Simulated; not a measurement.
# Bands by layer and vacuum level of monolayer T-MnI2

Wanted: the bands by layer, the work function or ionisation potential, and valence spectra of monolayer T-MnI2. Spin–orbit coupling is left out of the bands unless a step names it.

Main program and level: unnamed code; DFT, PBEsol, plane-wave PAW, default files, scalar-relativistic.

Report form: the programs' logs are mostly left out.

The database entry behind the starting cell has ideal inner coordinates that were not refined, so it need not match the best structure at ambient conditions.

## Step 1: Starting point

The structure is trigonal, space group P-3m1 (No. 164). Conventional cell: a = 4.160 Å, b = 4.160 Å, c = 6.820 Å, α = 90.00°, β = 90.00°, γ = 120.00°. Nearest to I lie 3 Mn at 2.95 Å. Mn has 6 I at 2.95 Å nearest. Farther neighbours and most contacts between anions are not listed.

## Step 2: The crystal that the slab is cut from

The crystal itself, as given and without relaxation, is the reference for what the surface changes.

input.yaml

```yaml
crystal:
  lattice:
    - [4.16, 0.0, 0.0]
    - [-2.08, 3.6026656797, 0.0]
    - [0.0, 0.0, 6.82]
  atoms:
    - { symbol: I, position: [0.6666666667, 0.3333333333, 0.75] }
    - { symbol: I, position: [0.3333333333, 0.6666666667, 0.25] }
    - { symbol: Mn, position: [0.0, 0.0, 0.0], spin: 4.0 }
magnetization:
  spin_polarized: true
kpoints:
  mp_grid: { grid: [6, 6, 4] }
scf:
  occupations: { method: fermi_dirac, width: 0.02 }
  n_extra_bands: 4
hamiltonian:
  xc: pbesol
  pseudopotentials: { kind: paw }
output:
  forces: true
  stress: true
```

Run with:

```bash
dft run input.yaml --threads 4 --pin off --max-ram 12288MiB --backend cpu --events-out ev --progress --plain --runs-dir out
```

Wall time 1.7 s (4 threads of Intel Xeon 6975P-C (Granite Rapids), shared host); peak memory 0.54 GiB; 5.6 s of CPU time.

Numbers from this step:

```yaml
free_energy: -18734.2748 eV
fermi_energy: 6.951 eV
gap_by_band_count: 1.101 eV
magnetization: 5.000 μB
absolute_magnetization: 5.000 μB
site_moments: 0.09843, 0.09843, 4.486 μB
symmetry_operations: 12
pressure: -2.488 GPa
```

This run is spin-polarised, with a net moment of 5.00 μB a cell.

## Step 3: Relaxation

System of this step: MnI2. The cell holds 3 atoms: 2 I and 1 Mn. Its edges and angles: a = 4.160 Å, b = 4.160 Å, c = 18.410 Å, α = 90.0°, β = 90.0°, γ = 120.0°. It derives from MnI2. How the cell was made: sheets cut from a layered crystal; 1 sheet. Regions: L1, 1 atom (1 I); L2, 1 atom (1 Mn); L3, 1 atom (1 I). Vacuum lies along c.

The cut or typed positions aren't at rest, and spectra shift with geometry, so the relaxation comes first. A dispersion term is on.

input.yaml

```yaml
crystal:
  lattice:
    - [4.16, 0.0, 0.0]
    - [-2.08, 3.60266568, 0.0]
    - [0.0, 0.0, 18.41]
  atoms:
    - { symbol: I, position: [0.333333333, 0.666666667, 0.59261271] }
    - { symbol: Mn, position: [0.0, 0.0, 0.5], spin: 4.0 }
    - { symbol: I, position: [0.666666667, 0.333333333, 0.40738729] }
magnetization:
  spin_polarized: true
kpoints:
  mp_grid: { grid: [6, 6, 1] }
scf:
  occupations: { method: fermi_dirac, width: 0.02 }
  n_extra_bands: 8
hamiltonian:
  xc: pbesol
  pseudopotentials: { kind: paw }
  dispersion: d3bj
output:
  forces: true
  write_potential: true
  volumetric_format: []
relax:
  f_tol: 0.03
  max_steps: 45
```

Elapsed: 4.6 s, on 4 threads; peak memory 0.72 GiB; 16 s of CPU time.

Relaxation path:

```
step  energy less that of the first step (eV)  largest force component (eV/Å)
   1                                   0.0000                          0.5562
   2                                  -0.0414                          0.3831
   3                                  -0.0663                          0.0628
   4                                  -0.0671                          0.0053
```

The run keeps the 12 symmetry operations that it works with, so distortions that break them were not tested.

The atoms that moved most (Å):

```
atom     dx     dy      dz  length
  I3  0.000  0.000   0.116   0.116
  I1  0.000  0.000  -0.116   0.116
```

Final coordinates:

```xyz
3
Lattice="4.1600 0.0000 0.0000 -2.0800 3.6027 0.0000 0.0000 0.0000 18.4100" Properties=species:S:1:pos:R:3
I     0.0000    2.4018   10.7944
Mn    0.0000    0.0000    9.2050
I     2.0800    1.2009    7.6156
```

This step gave:

| Item | Value |
| --- | --- |
| free energy | -18734.9382 eV |
| Fermi energy | -0.5042 eV |
| absolute magnetization | 5.001 μB |
| site moments | 0.1039, 4.429, 0.1039 μB |
| gap on the k-mesh | 1.081 eV |
| ionisation potential, upper face | 5.464 eV |
| upper vacuum level less the lowest empty level (Kohn–Sham affinity) | 4.383 eV |
| ionisation potential, lower face | 5.464 eV |

The relaxation ends 22 meV an atom lower, with a largest force component of 0.0053 eV/Å.

## Step 4: Bands by layer

The main run: bands along the zone's path, the projected DOS and the planar potential.

input.yaml

```yaml
crystal:
  lattice:
    - [4.1600000001, 0.0, 0.0]
    - [-2.0800000001, 3.6026656799, 0.0]
    - [0.0, 0.0, 18.41]
  atoms:
    - { symbol: I, position: [0.3333333333, 0.6666666667, 0.5863359057] }
    - { symbol: Mn, position: [0.0, 0.0, 0.5], spin: 4.0 }
    - { symbol: I, position: [0.6666666667, 0.3333333333, 0.4136640943] }
magnetization:
  spin_polarized: true
kpoints:
  mp_grid: { grid: [6, 6, 1] }
scf:
  occupations: { method: fermi_dirac, width: 0.02 }
  n_extra_bands: 8
hamiltonian:
  xc: pbesol
  pseudopotentials: { kind: paw }
output:
  forces: true
  write_potential: true
  volumetric_format: []
  efg: { contact_densities: true }
  dos:
    projected: true
    de: 0.05
    e_range: [-30, 12]
    method: { smearing: { sigma: 0.12, scheme: gaussian } }
  eigenstates:
    kpoints:
      - [0.33333333, 0.33333333, 0.0]
      - [0.31666667, 0.31666667, 0.0]
      - [0.3, 0.3, 0.0]
      - [0.28333333, 0.28333333, 0.0]
      - [0.26666667, 0.26666667, 0.0]
      - [0.25, 0.25, 0.0]
      # [... 40 more points ...]
      - [0.36666667, 0.26666667, 0.0]
      - [0.35, 0.3, 0.0]
    e_range: [-8.0, 6.0]
    unfold:
      supercell_matrix: [[1, 0, 0], [0, 1, 0], [0, 0, 1]]
      layers:
        axis: 3
        edges: [0.196391, 0.435248, 0.467409, 0.532591, 0.564752, 0.803609]
```

It took 7.1 s on 4 threads; peak memory 0.84 GiB.

This step gave:

| Quantity | Value |
| --- | --- |
| free energy | -18734.3032 eV |
| zero of energy | valence-band maximum |
| share of occupied states in no projected shell | 0.0093 of the occupied states in the window |

A(k,E), total, spin up over k along the path and E. Zero: valence-band maximum.

Ten even steps from '0' (0.0 eV⁻¹) to '9' (5.0 eV⁻¹), each cell a mean:
```
652223333355656633331255567566
002233575465556553321100012000
000000004410000222223233210000
000012222122222221000000000000
333210000132223201320000002223
000000000000100000002232220000
000000000000000000000000000000
000000000000000000000000000000
000000000000000000000000000000
000000000000100000000000000000
123223344555556423345665554321
442323222113332233221000001343
000123358886558886520000000000
666656651123332112476665565566
565643457777777766777989976665
766778764333333346556555568667
555444454332223344343333333565
333332222232222322232100001233
000000000000000000000123322000
000000000000000000000000000000
000000000000000000000000000000
000000000000000000000000000000
```
Columns: k along the path (Å⁻¹) from 0 to 2.38; rows upwards: E (eV) from -7.16 to 6.11.

A(k,E), total, spin dn over k along the path and E. Zero: valence-band maximum.

Ten even steps from '0' (0.0 eV⁻¹) to '9' (5.7 eV⁻¹), each cell a mean:
```
022234334320002345542210002210
000001466755555532222100121000
222222112231012343200022100222
000000000023433100022221221000
000000000000000000000000000000
000000000001110000000112210000
555655565554345544555533444555
678877877766666765665555567876
000000000112221111222233221000
000000000000000000000000000000
000000000000000000000000000000
000000000124442100000000000000
000122455554235655543100000000
454555435356655354345799976554
322233232210000221222200124223
443222320000000002221000000345
333332222222222222233222222333
000000000000000000000223222100
000000000000000000000000000000
000000000000000000000000000000
000000000000000000000000000000
000000000000000000000000000000
```
Columns: k along the path (Å⁻¹) from 0 to 2.38; rows upwards: E (eV) from -7.16 to 6.11.

A(k,E), top over k along the path and E. Zero: valence-band maximum.

Values in eV⁻¹, 12 rows by 16 columns, each cell a mean:
```
0.62 0.66 0.99 1.39 1.32 1.24 1.15 1.20 1.20 1.18 1.07 0.74 0.68 0.95 0.89 0.59
0.21 0.22 0.26 0.32 0.78 0.83 0.44 0.66 0.82 0.67 0.49 0.55 0.62 0.43 0.22 0.23
0.27 0.25 0.20 0.16 0.15 0.32 0.69 0.48 0.25 0.21 0.25 0.31 0.23 0.26 0.23 0.25
0.15 0.17 0.16 0.19 0.23 0.23 0.22 0.23 0.22 0.20 0.19 0.26 0.30 0.19 0.15 0.15
0.05 0.07 0.09 0.11 0.11 0.13 0.14 0.14 0.12 0.09 0.09 0.09 0.10 0.09 0.08 0.05
0.13 0.19 0.19 0.25 0.35 0.44 0.51 0.50 0.32 0.27 0.35 0.42 0.40 0.34 0.23 0.13
0.28 0.25 0.47 0.77 1.22 1.58 1.55 1.65 1.45 1.06 0.48 0.13 0.07 0.08 0.21 0.29
0.90 1.14 1.12 1.08 0.89 0.72 0.69 0.68 0.81 0.91 1.34 1.57 1.57 1.41 1.09 0.90
1.20 1.00 0.97 0.97 0.74 0.37 0.27 0.33 0.51 0.81 0.66 0.56 0.49 0.66 1.04 1.22
0.73 0.65 0.56 0.35 0.25 0.27 0.27 0.27 0.25 0.31 0.56 0.70 0.72 0.68 0.66 0.76
0.02 0.02 0.01 0.01 0.01 0.01 0.01 0.01 0.01 0.01 0.01 0.03 0.08 0.06 0.02 0.02
0.01 0.01 0.01 0.00 0.00 0.00 0.00 0.00 0.00 0.00 0.00 0.01 0.01 0.01 0.01 0.01
```
Columns: k along the path (Å⁻¹) from 0 to 2.38; rows upwards: E (eV) from -7.16 to 6.11.

A(k,E), middle over k along the path and E. Zero: valence-band maximum.

Ten even steps from '0' (0.0 eV⁻¹) to '9' (3.8 eV⁻¹), each cell a mean:
```
221111111122222211000111112322
000111232211001110111000000000
000111001110000111100011000010
000001110011111010001100110000
111100000000000000110000001111
000000000001210000001233321000
656655565554345545555543445556
889989987766667776777677789988
000000000112221112222222221000
000000000000000000000000000000
111111122222222211122332222111
221111111000000111110000001122
000112234321112333321000000000
877755542234543223355666676678
444544456778787766777877765554
654555553222222234444444445456
333323344443334344332111111233
001111111111111111111100001110
000000000000000000000001100000
000000000000000000000000000000
000000000000000000000000000000
000000000000000000000000000000
```
Columns: k along the path (Å⁻¹) from 0 to 2.38; rows upwards: E (eV) from -7.16 to 6.11.

Peaks of A(k,E) at the labelled points: for each region the eleven nearest the zero at most, each over 6 % of that point's highest, and the highest may be left out; weight and spread sum the levels within three half widths or 0.3 eV, so near peaks share levels. Peaks of the spectral function, the first 40 of 99 rows:

```
point  weight on  E (eV)  A (1/eV)  weight near the peak  rms spread of levels (eV)
    K      total    -3.5     13.16                     2                          0
    K      total   -3.12     13.45                     3                       0.08
    K      total   -2.96     7.991                     4                      0.165
    K      total   -2.72      7.25                     3                      0.191
    K      total    -2.5     6.991                     2                      0.118
    K      total    -2.1     14.29                     4                       0.07
    K      total   -1.96     14.35                     4                       0.07
    K      total   -0.58     12.79                     2                          0
    K      total    1.52     6.932                     3                      0.106
    K      total    1.74     13.14                     3                      0.106
    K      total    2.28      12.5                     2                          0
    K        top      -4     4.602                 0.728                      0.008
    K        top    -3.5     3.737                 0.575                          0
    K        top   -3.12     1.936                 0.627                      0.083
    K        top   -2.96     2.643                 1.001                      0.161
    K        top   -2.72     2.521                 0.757                      0.124
    K        top   -2.08     1.392                 0.713                      0.057
    K        top   -1.96     3.727                 0.713                      0.057
    K        top   -0.58     2.761                 0.432                          0
    K        top    1.74     0.345                 0.085                      0.111
    K        top    2.28     0.914                 0.146                          0
    K        top    3.66     1.695                 0.266                          0
    K     middle      -4     4.956                 0.782                      0.006
    K     middle    -3.5     2.555                  0.37                          0
    K     middle   -3.12     7.747                 1.266                       0.03
    K     middle    -2.5     5.185                 0.837                      0.048
    K     middle    -2.1     9.824                 1.933                      0.059
    K     middle   -1.96     4.044                 1.933                      0.059
    K     middle   -0.58     5.296                 0.828                          0
    K     middle    1.52     5.269                 2.462                      0.104
    K     middle    1.74     11.18                 2.462                      0.104
    K     middle    2.28     8.971                 1.434                          0
    K     middle    3.66      1.85                 0.287                          0
    Γ      total    -2.6     13.04                     2                          0
    Γ      total   -2.22      7.04                     3                      0.113
    Γ      total      -2     12.94                     3                      0.113
    Γ      total   -1.56     7.534                     2                      0.065
    Γ      total   -1.44     7.746                     2                      0.065
    Γ      total    -1.1     13.83                     4                      0.079
    Γ      total   -0.94     13.98                     4                      0.079
```

The DOS has structure finer than the step of the table below, so its rows give means over 1 eV, whole bins alone (the curve runs from -14.9 to 5.31 eV). Peaks (eV: height): total -12.2: 8.16, -3.5: 6.46, -2.3: 7.37, 1.7: 6.93; I 5p -4.0: 3.67, -3.5: 3.47, -2.7: 2.82, -2.2: 4.72; Mn 3d -3.5: 2.85, -2.5: 4.26, 1.7: 6.50, 2.3: 3.70; I 5s -12.2: 7.95; Mn 4s -4.2: 0.507, 3.4: 0.793, 3.8: 0.928, 4.4: 0.843.

* holds the states left over by the projection beside any projected weight of its own. Table of DOS by E, zero at the valence-band maximum; means over each step; values in states/eV/cell:

```
E (eV)  total    I 5p    Mn 3d     I 5s    Mn 4s   Mn 4p*
   -14      0       0        0        0        0        0
   -13  0.971  0.0113  0.00151    0.848    0.109   3.2e-4
   -12   3.03  0.0151   0.0379     2.94   0.0344  0.00115
   -11      0       0        0        0        0        0
   -10      0       0        0        0        0        0
    -9      0       0        0        0        0        0
    -8      0       0        0        0        0        0
    -7      0       0        0        0        0        0
    -6      0       0        0        0        0        0
    -5  0.552   0.363   0.0512  0.00987    0.124  0.00368
    -4   3.43    2.41    0.660   0.0641    0.261   0.0414
    -3   4.31    2.17     2.02   0.0190   0.0398   0.0568
    -2   5.65    3.57     1.96   0.0148   0.0320   0.0714
    -1   1.91    1.53    0.355  0.00561  0.00106   0.0242
     0   1.15   0.787    0.352  0.00443   4.5e-4  0.00549
     1   1.05  0.0230    0.947  0.00224   0.0154   0.0614
     2   3.69   0.358     3.19   0.0128   0.0186    0.102
     3  0.817   0.191    0.212   0.0125    0.277    0.125
     4   1.25   0.230   0.0217   0.0304    0.493    0.476
```

This run's widths, added to any smearing of the DOS itself: Gaussian 0.3 eV, Lorentzian 0.05 eV plus 0.03 an eV of depth. The intensity by binding energy, zero at the valence-band maximum; values in % of the maximum within 13 eV:

```
binding energy (eV)  21.2 eV  100 eV  1486.7 eV  5414.7 eV  9251.7 eV
                 -1    0.557   0.370      0.613      0.458      0.364
                  0     17.1    10.2       17.8       13.1       10.1
                  1     17.0    5.68       18.8       15.0       11.7
                  2     94.7    60.9       97.6       70.6       54.6
                  3     51.1    47.0       49.5       32.4       24.9
                  4     53.1    22.8       60.8       47.6       37.4
                  5     6.89    2.65       8.52       6.81       5.39
                  6    0.782   0.461       1.03      0.836      0.695
                  7    0.370   0.249      0.628      0.556      0.491
                  8    0.223   0.173      0.584      0.570      0.531
                  9    0.150   0.149      0.745      0.786      0.760
                 10    0.109   0.178       1.32       1.46       1.45
                 11   0.0825   0.401       3.97       4.50       4.49
                 12        -    5.44       59.4       68.0       68.0
                 13        -    2.01       24.1       27.4       27.2
                 14        -   0.254       2.69       3.05       3.04
```

Maxima picked by a test of local sharpness, so broad peaks and shoulders can be missing; peaks within 0.45 eV of a curve's cut are left out. Valence peaks, by row:

```
photon energy (eV)  binding energy (eV)  height (% of the maximum within 13 eV)  main shell  its share (%)
              21.2                3.464                                   74.21        I 5p          64.34
              21.2                2.214                                     100        I 5p          66.05
              21.2               0.5139                                   47.83        I 5p          71.31
               100                12.26                                   7.822        I 5s          82.13
               100                3.364                                   65.09       Mn 3d          94.71
               100                2.414                                     100       Mn 3d           96.1
               100               0.5139                                   32.92       Mn 3d          92.18
              1487                12.26                                   87.37        I 5s          98.44
              1487                3.464                                   73.83        I 5p          75.43
              1487                2.164                                     100        I 5p          79.62
              1487               0.5139                                   48.91        I 5p          81.32
              5415                12.26                                     100        I 5s          99.16
              5415                3.564                                   51.11        I 5p          94.01
              5415                2.064                                   71.16        I 5p          97.11
              5415               0.5139                                   34.94        I 5p          96.38
              9252                12.26                                     100        I 5s          99.34
              9252                3.564                                   39.66        I 5p          94.56
              9252                2.064                                   55.01        I 5p          98.05
              9252               0.5139                                   27.07        I 5p          97.11
```

From the valence-band maximum. Table of planar mean, electrostatic potential by z:

```
z (Å)  planar mean, electrostatic potential (eV)
  0.0                                       5.46
  0.5                                       5.46
  1.0                                       5.46
  1.5                                       5.46
  2.0                                       5.46
  2.5                                       5.46
  3.0                                       5.46
  3.5                                       5.46
  4.0                                       5.46
  4.5                                       5.46
  5.0                                       5.44
  5.5                                       5.36
  6.0                                       5.01
  6.5                                       3.45
  7.0                                     -0.496
  7.5                                     -0.957
  8.0                                      -2.18
  8.5                                      -2.91
  9.0                                      -5.10
  9.5                                      -4.70
 10.0                                      -2.77
 10.5                                      -1.87
 11.0                                      -1.03
 11.5                                     0.0189
 12.0                                       3.91
 12.5                                       5.12
 13.0                                       5.39
 13.5                                       5.45
 14.0                                       5.46
 14.5                                       5.46
 15.0                                       5.46
 15.5                                       5.46
 16.0                                       5.46
 16.5                                       5.46
 17.0                                       5.46
 17.5                                       5.46
 18.0                                       5.46
```

(Continued in part 2 of 2.)

[Logs are printed without paths, hosts, clocks, repeated set-up lines and the standing remarks that a program may print on its own settings, such as how far it seeks lower states.]

[Hosts, paths, dates, database ids (printed as entryN), source tags and the programs' standing remarks are cut or masked in the printed files.]

[Maps of the electrostatic potential energy from the program leave out the sawtooth potential of an applied field or a dipole correction, so their vacuum need not be flat; work functions include it.]
